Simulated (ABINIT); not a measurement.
# Beyond one shot: CdSe (F-43m), part 3 of 3

Aim: iterate the self-energy on CdSe (F-43m) and follow the gap from cycle to cycle.

ABINIT 10.8.3; PBE and many-body steps on it, plane waves. Known limits of the many-body steps: not at the basis limit; mesh may overstate the screening; no spin-orbit coupling; coarse k mesh.

So far. Step 11 (QSGW, cycle 3): Against the cycle before, the gap moves by +0.096 eV.

### 14. QSGW, cycle 4

This step: QSGW on PBE, plane waves, norm-conserving pseudopotentials.

File run.abi:

```
acell 3*1.0 Angstrom
rprim 
  -0.000000000000 3.025000000000 3.025000000000
  3.025000000000 0.000000000000 3.025000000000
  3.025000000000 3.025000000000 -0.000000000000
ntypat 2
znucl 48 34
natom 2
typat 1 2
xred 
  0.000000000000 0.000000000000 0.000000000000
  0.750000000000 0.750000000000 0.750000000000
pp_dirpath "pseudos"
pseudos "Cd.upf, Se.upf"
ecut 48
ngkpt 4 4 4
nshiftk 1
shiftk 0 0 0
kptopt 1
chksymbreak 0
istwfk *1
occopt 1
irdwfk 1
optdriver 4
nband 63
gwcalctyp 28
ecutsigx 48
symsigma 0
nkptgw 8
kptgw 
  0.0000000000 0.0000000000 0.0000000000
  0.2500000000 0.0000000000 0.0000000000
  0.5000000000 0.0000000000 0.0000000000
  0.2500000000 0.2500000000 0.0000000000
  0.5000000000 0.2500000000 0.0000000000
  -0.2500000000 0.2500000000 0.0000000000
  0.5000000000 0.5000000000 0.0000000000
  -0.2500000000 0.5000000000 0.2500000000
bdgw 
  15 32
  15 32
  15 32
  15 32
  15 32
  15 32
  15 32
  15 32
ecuteps 4
irdscr 1
ppmodel 1
irdqps 1
rhoqpmix 0.3
indata_prefix "in"
outdata_prefix "out"
tmpdata_prefix "tmp"
```

Run with:

```bash
$ OMP_NUM_THREADS=1 mpirun -n 4 abinit run.abi > log
```

Numbers of over 12 decimals in the logs are rounded to 6 here.

The log of the run:

```text
.Version 10.8.3 of ABINIT. v10.8.2 released Aug 2026.

 Symmetries : space group F-4 3 m (#216); Bravais cF (face-center cubic)
[... echo of the input left out ...]
== DATASET  1 ==================================================================
-   mpi_nproc: 4, omp_nthreads: 1 (-1 if OMP is not activated)

--- !DatasetInfo
iteration_state: {dtset: 1, }
dimensions: {natom: 2, nkpt: 8, mband: 63, nsppol: 1, nspinor: 1, nspden: 1, mpw: 5961, }
cutoff_energies: {ecut:  48.0, pawecutdg:  -1.0, }
[...]
.  kptgw no:  3; Maximum DeltaE = (  -0.057  -0.000) for band index: 16
[...]
.  kptgw no:  7; Maximum DeltaE = (  -0.027   0.000) for band index:  2
.  kptgw no:  8; Maximum DeltaE = (  -0.058  -0.000) for band index: 15

== END DATASET(S) ==============================================================
================================================================================

 -outvars: echo values of variables after computation  --------
           etotal      0.0000000000E+00
            nband          63
             nkpt           8
          spgroup         216
 [... the other variables as echoed above ...]

 Calculation completed.
```

Wall time 5.6 min (4 MPI ranks of Intel Xeon Platinum 8488C (Sapphire Rapids), shared host); peak memory 2.5 GiB.

Numbers from this step:

```yaml
quasiparticle_gap_on_the_mesh: 1.512 eV
gap_of_the_density_functional_on_the_mesh: 0.6395 eV
k_of_the_valence_top: 0, 0, 0
k_of_the_conduction_bottom: 0, 0, 0
least_direct_quasiparticle_gap_on_the_computed_points: 1.512 eV
```

Against the cycle before, the gap moves by +0.060 eV.

### 15. Screening, 4×4×4 mesh, 63 bands, screening to 108.8 eV

This step: RPA screening on PBE, plane waves, norm-conserving pseudopotentials.

File run.abi:

```
acell 3*1.0 Angstrom
rprim 
  -0.000000000000 3.025000000000 3.025000000000
  3.025000000000 0.000000000000 3.025000000000
  3.025000000000 3.025000000000 -0.000000000000
ntypat 2
znucl 48 34
natom 2
typat 1 2
xred 
  0.000000000000 0.000000000000 0.000000000000
  0.750000000000 0.750000000000 0.750000000000
pp_dirpath "pseudos"
pseudos "Cd.upf, Se.upf"
ecut 48
ngkpt 4 4 4
nshiftk 1
shiftk 0 0 0
kptopt 1
chksymbreak 0
istwfk *1
occopt 1
irdwfk 1
optdriver 3
nband 63
ecuteps 4
inclvkb 2
awtr 1
symchi 1
gwcalctyp 28
mbpt_sciss 1.116 eV
nqptdm 1
qptdm 
  0 0 0
indata_prefix "in"
outdata_prefix "out"
tmpdata_prefix "tmp"
```

The log of the run:

```text
.Version 10.8.3 of ABINIT. v10.8.2 released Aug 2026.

 Symmetries : space group F-4 3 m (#216); Bravais cF (face-center cubic)
[... echo of the input left out ...]
== DATASET  1 ==================================================================
-   mpi_nproc: 4, omp_nthreads: 1 (-1 if OMP is not activated)

--- !DatasetInfo
iteration_state: {dtset: 1, }
dimensions: {natom: 2, nkpt: 8, mband: 63, nsppol: 1, nspinor: 1, nspden: 1, mpw: 5961, }
cutoff_energies: {ecut:  48.0, pawecutdg:  -1.0, }
[...]
[... chi0 elements left out ...]
 For q-point:  0.000010 0.000020 0.000030
  dielectric constant =  17.0424
  dielectric constant without local fields =  17.7455

  Average fulfillment of the sum rule on Im[epsilon] for q-point    1 :     28.30  [%]
[... wings left out ...]
== END DATASET(S) ==============================================================
================================================================================

 -outvars: echo values of variables after computation  --------
           etotal      0.0000000000E+00
            nband          63
             nkpt           8
          spgroup         216
 [... the other variables as echoed above ...]

 Calculation completed.
```

Elapsed: 6.7 s, on 4 MPI ranks; peak memory 1.2 GiB.

Numbers from this step:

| Quantity | Value |
| --- | --- |
| ε∞ with local fields, on this mesh, along the program's q direction | 17.04 |
| the same without local fields | 17.75 |
| plasma frequency | 33.10 eV |
| plane waves in the screening matrix | 137 |

This screening uses the functional's bands under a rigid shift, the mean opening of the cycle before.

### 16. Screening, 4×4×4 mesh, 63 bands, screening to 108.8 eV

This step: RPA screening on PBE from quasiparticle energies and orbitals, plane waves, norm-conserving pseudopotentials.

Edit run.abi of step 15 so:

```diff
@@ -29,7 +29,13 @@
 symchi 1
+irdqps 1
 gwcalctyp 28
-mbpt_sciss 1.116 eV
-nqptdm 1
+nqptdm 7
 qptdm 
-  0 0 0
+  0.2500000000 0.0000000000 0.0000000000
+  0.5000000000 0.0000000000 0.0000000000
+  0.2500000000 0.2500000000 0.0000000000
+  0.5000000000 0.2500000000 0.0000000000
+  -0.2500000000 0.2500000000 0.0000000000
+  0.5000000000 0.5000000000 0.0000000000
+  -0.2500000000 0.5000000000 0.2500000000
 indata_prefix "in"
```

File mrgscr.stdin:

```
2
merged
q0_SCR
out_SCR
1
```

Run with:

```bash
$ OMP_NUM_THREADS=1 mpirun -n 4 abinit run.abi > log; mrgscr < mrgscr.stdin
```

The log of the run:

```text
.Version 10.8.3 of ABINIT. v10.8.2 released Aug 2026.

 Symmetries : space group F-4 3 m (#216); Bravais cF (face-center cubic)
[... echo of the input left out ...]
== DATASET  1 ==================================================================
-   mpi_nproc: 4, omp_nthreads: 1 (-1 if OMP is not activated)

--- !DatasetInfo
iteration_state: {dtset: 1, }
dimensions: {natom: 2, nkpt: 8, mband: 63, nsppol: 1, nspinor: 1, nspden: 1, mpw: 5961, }
cutoff_energies: {ecut:  48.0, pawecutdg:  -1.0, }
[...]
q-point number  1        q = ( 0.250000, 0.000000, 0.000000) [r.l.u.]
--------------------------------------------------------------------------------
[... chi0 elements left out ...]
  Average fulfillment of the sum rule on Im[epsilon] for q-point    2 :     40.15  [%]

--------------------------------------------------------------------------------
  q-point number  2        q = ( 0.500000, 0.000000, 0.000000) [r.l.u.]
--------------------------------------------------------------------------------
[... chi0 elements left out ...]
  Average fulfillment of the sum rule on Im[epsilon] for q-point    3 :     35.15  [%]

 [... 5 further q-points ...]
```

The job ended after 31 s (4 MPI ranks; peak memory 1.2 GiB).

This step gave:

```yaml
plasma_frequency: 33.10 eV
plane_waves_in_the_screening_matrix: 137
```

This screening reads the quasiparticle levels of the cycle before.

### 17. QSGW, cycle 5

This step: QSGW on PBE, plane waves, norm-conserving pseudopotentials.

Edit run.abi of step 16 so:

```diff
@@ -23,12 +23,10 @@
 irdwfk 1
-optdriver 3
+optdriver 4
 nband 63
-ecuteps 4
-inclvkb 2
-awtr 1
-symchi 1
-irdqps 1
 gwcalctyp 28
-nqptdm 7
-qptdm 
+ecutsigx 48
+symsigma 0
+nkptgw 8
+kptgw 
+  0.0000000000 0.0000000000 0.0000000000
   0.2500000000 0.0000000000 0.0000000000
@@ -40,2 +38,16 @@
   -0.2500000000 0.5000000000 0.2500000000
+bdgw 
+  15 32
+  15 32
+  15 32
+  15 32
+  15 32
+  15 32
+  15 32
+  15 32
+ecuteps 4
+irdscr 1
+ppmodel 1
+irdqps 1
+rhoqpmix 0.3
 indata_prefix "in"
```

Run with:

```bash
$ OMP_NUM_THREADS=1 mpirun -n 4 abinit run.abi > log
```

The log of the run:

```text
.Version 10.8.3 of ABINIT. v10.8.2 released Aug 2026.

 Symmetries : space group F-4 3 m (#216); Bravais cF (face-center cubic)
[... echo of the input left out ...]
== DATASET  1 ==================================================================
-   mpi_nproc: 4, omp_nthreads: 1 (-1 if OMP is not activated)

--- !DatasetInfo
iteration_state: {dtset: 1, }
dimensions: {natom: 2, nkpt: 8, mband: 63, nsppol: 1, nspinor: 1, nspden: 1, mpw: 5961, }
cutoff_energies: {ecut:  48.0, pawecutdg:  -1.0, }
[...]
.  kptgw no:  3; Maximum DeltaE = (  -0.012  -0.000) for band index:  2
[...]
.  kptgw no:  7; Maximum DeltaE = (  -0.013   0.000) for band index:  2
.  kptgw no:  8; Maximum DeltaE = (  -0.030   0.002) for band index: 15

== END DATASET(S) ==============================================================
================================================================================

 -outvars: echo values of variables after computation  --------
           etotal      0.0000000000E+00
            nband          63
             nkpt           8
          spgroup         216
 [... the other variables as echoed above ...]

 Calculation completed.
```

Run time: 4.3 min. Hardware: 4 MPI ranks; peak memory 2.5 GiB.

This step gave:

```
quasiparticle gap on the mesh                         : 1.538 eV
gap of the density functional on the mesh             : 0.6395 eV
k of the valence top                                  : 0, 0, 0
k of the conduction bottom                            : 0, 0, 0
least direct quasiparticle gap on the computed points : 1.538 eV
```

Against the cycle before, the gap moves by +0.026 eV.

### 18. Screening, 4×4×4 mesh, 63 bands, screening to 108.8 eV

This step: RPA screening on PBE, plane waves, norm-conserving pseudopotentials.

File run.abi:

```
acell 3*1.0 Angstrom
rprim 
  -0.000000000000 3.025000000000 3.025000000000
  3.025000000000 0.000000000000 3.025000000000
  3.025000000000 3.025000000000 -0.000000000000
ntypat 2
znucl 48 34
natom 2
typat 1 2
xred 
  0.000000000000 0.000000000000 0.000000000000
  0.750000000000 0.750000000000 0.750000000000
pp_dirpath "pseudos"
pseudos "Cd.upf, Se.upf"
ecut 48
ngkpt 4 4 4
nshiftk 1
shiftk 0 0 0
kptopt 1
chksymbreak 0
istwfk *1
occopt 1
irdwfk 1
optdriver 3
nband 63
ecuteps 4
inclvkb 2
awtr 1
symchi 1
gwcalctyp 28
mbpt_sciss 1.143 eV
nqptdm 1
qptdm 
  0 0 0
indata_prefix "in"
outdata_prefix "out"
tmpdata_prefix "tmp"
```

The log of the run:

```text
.Version 10.8.3 of ABINIT. v10.8.2 released Aug 2026.

 Symmetries : space group F-4 3 m (#216); Bravais cF (face-center cubic)
[... echo of the input left out ...]
== DATASET  1 ==================================================================
-   mpi_nproc: 4, omp_nthreads: 1 (-1 if OMP is not activated)

--- !DatasetInfo
iteration_state: {dtset: 1, }
dimensions: {natom: 2, nkpt: 8, mband: 63, nsppol: 1, nspinor: 1, nspden: 1, mpw: 5961, }
cutoff_energies: {ecut:  48.0, pawecutdg:  -1.0, }
[...]
[... chi0 elements left out ...]
 For q-point:  0.000010 0.000020 0.000030
  dielectric constant =  16.8557
  dielectric constant without local fields =  17.5524

  Average fulfillment of the sum rule on Im[epsilon] for q-point    1 :     28.32  [%]
[... wings left out ...]
== END DATASET(S) ==============================================================
================================================================================

 -outvars: echo values of variables after computation  --------
           etotal      0.0000000000E+00
            nband          63
             nkpt           8
          spgroup         216
 [... the other variables as echoed above ...]

 Calculation completed.
```

It took 7.1 s on 4 MPI ranks; peak memory 1.1 GiB.

This step gave:

```yaml
eps_infinity_with_local_fields_on_this_mesh_along_the_program_s_q_direction: 16.86
the_same_without_local_fields: 17.55
plasma_frequency: 33.10 eV
plane_waves_in_the_screening_matrix: 137
```

This screening uses the functional's bands under a rigid shift, the mean opening of the cycle before.

### 19. Screening, 4×4×4 mesh, 63 bands, screening to 108.8 eV

This step: RPA screening on PBE from quasiparticle energies and orbitals, plane waves, norm-conserving pseudopotentials.

Edit run.abi of step 18 so:

```diff
@@ -29,7 +29,13 @@
 symchi 1
+irdqps 1
 gwcalctyp 28
-mbpt_sciss 1.143 eV
-nqptdm 1
+nqptdm 7
 qptdm 
-  0 0 0
+  0.2500000000 0.0000000000 0.0000000000
+  0.5000000000 0.0000000000 0.0000000000
+  0.2500000000 0.2500000000 0.0000000000
+  0.5000000000 0.2500000000 0.0000000000
+  -0.2500000000 0.2500000000 0.0000000000
+  0.5000000000 0.5000000000 0.0000000000
+  -0.2500000000 0.5000000000 0.2500000000
 indata_prefix "in"
```

mrgscr.stdin is that of step 16.

Run with:

```bash
$ OMP_NUM_THREADS=1 mpirun -n 4 abinit run.abi > log; mrgscr < mrgscr.stdin
```

The log of the run:

```text
.Version 10.8.3 of ABINIT. v10.8.2 released Aug 2026.

 Symmetries : space group F-4 3 m (#216); Bravais cF (face-center cubic)
[... echo of the input left out ...]
== DATASET  1 ==================================================================
-   mpi_nproc: 4, omp_nthreads: 1 (-1 if OMP is not activated)

--- !DatasetInfo
iteration_state: {dtset: 1, }
dimensions: {natom: 2, nkpt: 8, mband: 63, nsppol: 1, nspinor: 1, nspden: 1, mpw: 5961, }
cutoff_energies: {ecut:  48.0, pawecutdg:  -1.0, }
[...]
q-point number  1        q = ( 0.250000, 0.000000, 0.000000) [r.l.u.]
--------------------------------------------------------------------------------
[... chi0 elements left out ...]
  Average fulfillment of the sum rule on Im[epsilon] for q-point    2 :     40.17  [%]

--------------------------------------------------------------------------------
  q-point number  2        q = ( 0.500000, 0.000000, 0.000000) [r.l.u.]
--------------------------------------------------------------------------------
[... chi0 elements left out ...]
  Average fulfillment of the sum rule on Im[epsilon] for q-point    3 :     35.17  [%]

 [... 5 further q-points ...]
```

Run time: 30 s. Hardware: 4 MPI ranks; peak memory 1.2 GiB; 2 min of CPU time.

Numbers from this step:

* plasma frequency: 33.10 eV
* plane waves in the screening matrix: 137

This screening reads the quasiparticle levels of the cycle before.

### 20. QSGW, cycle 6

This step: QSGW on PBE, plane waves, norm-conserving pseudopotentials.

Edit run.abi of step 19 so:

```diff
@@ -23,12 +23,10 @@
 irdwfk 1
-optdriver 3
+optdriver 4
 nband 63
-ecuteps 4
-inclvkb 2
-awtr 1
-symchi 1
-irdqps 1
 gwcalctyp 28
-nqptdm 7
-qptdm 
+ecutsigx 48
+symsigma 0
+nkptgw 8
+kptgw 
+  0.0000000000 0.0000000000 0.0000000000
   0.2500000000 0.0000000000 0.0000000000
@@ -40,2 +38,16 @@
   -0.2500000000 0.5000000000 0.2500000000
+bdgw 
+  15 32
+  15 32
+  15 32
+  15 32
+  15 32
+  15 32
+  15 32
+  15 32
+ecuteps 4
+irdscr 1
+ppmodel 1
+irdqps 1
+rhoqpmix 0.3
 indata_prefix "in"
```

Run with:

```bash
$ OMP_NUM_THREADS=1 mpirun -n 4 abinit run.abi > log
```

The log of the run:

```text
.Version 10.8.3 of ABINIT. v10.8.2 released Aug 2026.

 Symmetries : space group F-4 3 m (#216); Bravais cF (face-center cubic)
[... echo of the input left out ...]
== DATASET  1 ==================================================================
-   mpi_nproc: 4, omp_nthreads: 1 (-1 if OMP is not activated)

--- !DatasetInfo
iteration_state: {dtset: 1, }
dimensions: {natom: 2, nkpt: 8, mband: 63, nsppol: 1, nspinor: 1, nspden: 1, mpw: 5961, }
cutoff_energies: {ecut:  48.0, pawecutdg:  -1.0, }
[...]
.  kptgw no:  3; Maximum DeltaE = (  -0.016   0.001) for band index: 16
[...]
.  kptgw no:  7; Maximum DeltaE = (  -0.003   0.000) for band index:  3
.  kptgw no:  8; Maximum DeltaE = (  -0.017  -0.000) for band index: 15

== END DATASET(S) ==============================================================
================================================================================

 -outvars: echo values of variables after computation  --------
           etotal      0.0000000000E+00
            nband          63
             nkpt           8
          spgroup         216
 [... the other variables as echoed above ...]

 Calculation completed.
```

Wall time 4.3 min (4 MPI ranks); peak memory 2.5 GiB.

Numbers from this step:

- quasiparticle gap on the mesh: 1.547 eV
- gap of the density functional on the mesh: 0.6395 eV
- k of the valence top: 0, 0, 0
- k of the conduction bottom: 0, 0, 0
- least direct quasiparticle gap on the computed points: 1.547 eV

Against the cycle before, the gap moves by +0.009 eV.

### 21. Side by side

Times are wall times on 4 MPI ranks of Intel Xeon Platinum 8488C (Sapphire Rapids), shared host, good to a factor of about two. A run's time includes the screening step that it read.

```
          run   mesh  bands  screening cutoff (eV)  DFT gap (eV)  gap on the mesh (eV)  direct (eV)  ε∞ used     time
         G0W0  4×4×4     63                  108.8         0.639                 1.177        1.177    36.80     40 s
QSGW, cycle 1  4×4×4     63                  108.8         0.639                 1.245        1.245    36.80  5.2 min
QSGW, cycle 2  4×4×4     63                  108.8         0.639                 1.356        1.356    19.08  5.2 min
QSGW, cycle 3  4×4×4     63                  108.8         0.639                 1.452        1.452    18.04  8.2 min
QSGW, cycle 4  4×4×4     63                  108.8         0.639                 1.512        1.512    17.41  6.6 min
QSGW, cycle 5  4×4×4     63                  108.8         0.639                 1.538        1.538    17.04  4.9 min
QSGW, cycle 6  4×4×4     63                  108.8         0.639                 1.547        1.547    16.86  4.9 min
```

### 22. What came out

```yaml
g0w0: 1.177 eV
qsgw_cycle_1: 1.245 eV
qsgw_cycle_2: 1.356 eV
qsgw_cycle_3: 1.452 eV
qsgw_cycle_4: 1.512 eV
qsgw_cycle_5: 1.538 eV
qsgw_cycle_6: 1.547 eV
known_limits: not at the basis limit; mesh may overstate the screening; no spin-orbit coupling; coarse k mesh
```

What this shows: Only the bands that the input lists are updated; the others, empty or deep, keep the functional's energies or take a rigid shift. QSGW ends at 1.55 eV, +0.37 eV from G0W0, after 6 cycles that took 34 min beside the first screening; the last moved the gap by 0.009 eV. Against experiment, by QSGW, cycle 6: the direct gap of 1.55 eV lies −0.14 eV from the measured 1.69 ± 0.02 eV (direct, 300 K, on GaAs(100), 2010). An exciton line or allowed optical edge lies below the quasiparticle gap by the binding energy; a forbidden edge can push the onset above it. These are gaps on the mesh, at modest bands and cutoff. The calculation has static nuclei and no excitons; a measured gap holds zero-point and thermal motion, which mostly lowers it. Bands and cutoff are finite, so the gap is not at the basis limit. The miss can reach some tenths of an eV and take either sign; the mesh is an error of its own. The 4×4×4 mesh is coarse for this cell, which bears on the long-range parts of exchange and screening. For the PBE start: The RPA ε∞ on this mesh reaches over 25; with a narrow direct gap a coarse mesh can overstate it, and the correction is then too small. In the updated screening the q = 0 part is built from Kohn-Sham bands under a rigid shift, the other q from the quasiparticle levels. The many-body steps are scalar-relativistic: spin-orbit coupling is not in them.

[Paths, hosts, dates, memory and timing lines, banners, echoed tables and standing remarks are left out of the program output.]

[Logs are printed without paths, hosts, clocks, repeated set-up lines and the standing remarks that a program may print on its own settings, such as how far it seeks lower states.]

[Runs of the session that timed out or met a known fault of the program may be left out.]

[Hosts, paths, dates, database ids (printed as entryN), source tags and the programs' standing remarks are cut or masked in the printed files.]

[G0W0 gaps are taken among the corrected bands and points alone; a level outside them can change the order at an edge.]

[Where the unnamed code stands beside ABINIT at settings called matched, ABINIT's density can come from a denser mesh and the files from another edition; pairs whose starting gaps differed by over 0.03 eV were left out, so agreement reads better than it is.]
